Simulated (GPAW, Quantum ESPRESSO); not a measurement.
Consider CuI (Marshite, F-43m).

```xyz
2
Lattice="0.0000 3.0315 3.0315 3.0315 0.0000 3.0315 3.0315 3.0315 0.0000" Properties=species:S:1:pos:R:3 pbc="T T T"
I     0.0000    0.0000    0.0000
Cu    4.5473    4.5473    4.5473
```

Absorber: atom 2, with 4 I at 2.63 Å (tetrahedral, site symmetry -43m). Method: Quantum ESPRESSO XSpectra, LDA, full core hole (charged cell), 8-atom cell with 6.1 Å between holes, 3×3×3 k points, dipole transitions, Lorentzian half width 0.78 eV up to 4 eV, rising linearly to 1.75 eV at 25 eV (not a setting of the program: the run's 0.4 eV curve was folded afterwards with a further Lorentzian).

The database entry behind the starting cell differs from later determinations by our own check (about 0.15 % long (mineral sample)), so it need not match the best structure at ambient conditions.

Question: Predict the near-edge structure at the Cu K edge.

Main maxima up to 30 eV above the zero (height): 4.5 eV (1.57), 10.7 eV (1.18), 14.8 eV (1.03), 23.3 eV (1.02) and 29.8 eV (1.31). A K edge sees empty p states on the absorber. The total-energy difference plus the lowest empty eigenvalue puts the zero at 8995.84 eV. One term is added: -29.79 eV, since the hole is spin-paired here and a spin-polarised one costs that much less in the free atom (computed apart). The photon energy is then 8966.05 eV. The tabulated edge of the element is 8979 eV. The functional and the charged cell's background leave an error in such absolute values: in the free atom LDA prices this hole 18.3 eV below PBE (computed apart), and PBE is itself good to a few eV.

The Cu K spectrum (energy from the lowest empty level; intensity scaled to a mean of 1 over the first 20 eV; folded afterwards to Lorentzian half width 0.78 eV up to 4 eV, rising linearly to 1.75 eV at 25 eV; the points at xe0, where the cut of filled states can leave a spike, are interpolated):

```csv
E (eV),intensity
-2.00,0.09
-1.25,0.11
-0.50,0.15
0.25,0.20
1.00,0.33
1.75,0.54
2.50,0.85
3.25,1.22
4.00,1.45
4.75,1.54
5.50,1.21
6.25,1.15
7.00,1.06
7.75,0.96
8.50,1.05
9.25,1.07
10.00,1.14
10.75,1.18
11.50,1.16
12.25,1.11
13.00,1.02
13.75,1.00
14.50,1.03
15.25,1.03
16.00,0.97
16.75,0.89
17.50,0.86
18.25,0.90
19.00,0.93
19.75,0.95
20.50,0.97
21.25,0.98
22.00,0.98
22.75,1.01
23.50,1.02
24.25,1.00
25.00,0.98
25.75,0.95
26.50,0.94
27.25,0.97
28.00,1.07
28.75,1.21
29.50,1.30
30.25,1.28
31.00,1.21
31.75,1.15
```

The holes are only 6.1 Å apart, so the shape is probably not converged with cell size; no larger cell was run here. Lifetime broadening is put in by hand, and intensities beyond about 20 eV depend on it and on the partial waves. The structure is a published determination, not relaxed.

What the underlying runs cost (LDA, CuI, cutoff 61 Ry), all on 4 MPI ranks of Arm Neoverse V1, shared host:

| program | run | atoms | k-mesh | core hole | wall time |
| --- | --- | --- | --- | --- | --- |
| Quantum ESPRESSO's pw.x | SCF | 2 | 8×8×8 | – | 8.2 s |
| Quantum ESPRESSO's pw.x | SCF | 8 | 3×3×3 | FCH | 25 s |
| Quantum ESPRESSO's xspectra.x | absorption spectrum | 8 | 3×3×3 | FCH | 55 s |

Each time is that of one step. Some steps read the files of earlier runs, which need not all be listed here.

[Banner, clock and machine lines of the logs are left out without a mark of their own.]

[Logs are printed without paths, hosts, clocks, repeated set-up lines and the standing remarks that a program may print on its own settings, such as how far it seeks lower states.]

[Hosts, paths, dates, database ids (printed as entryN), source tags and the programs' standing remarks are cut or masked in the printed files.]

[Lists of maxima count a maximum above −3 eV only where it reaches 4 % of the highest in the window and stands out from its surroundings by 2 % of it (1.5 % where it reaches 55 %); shoulders and weaker maxima are passed over, and of the rest the first, up to two pre-edge ones and the few strongest are named.]

[This study's Quantum ESPRESSO runs used version 7.5.]
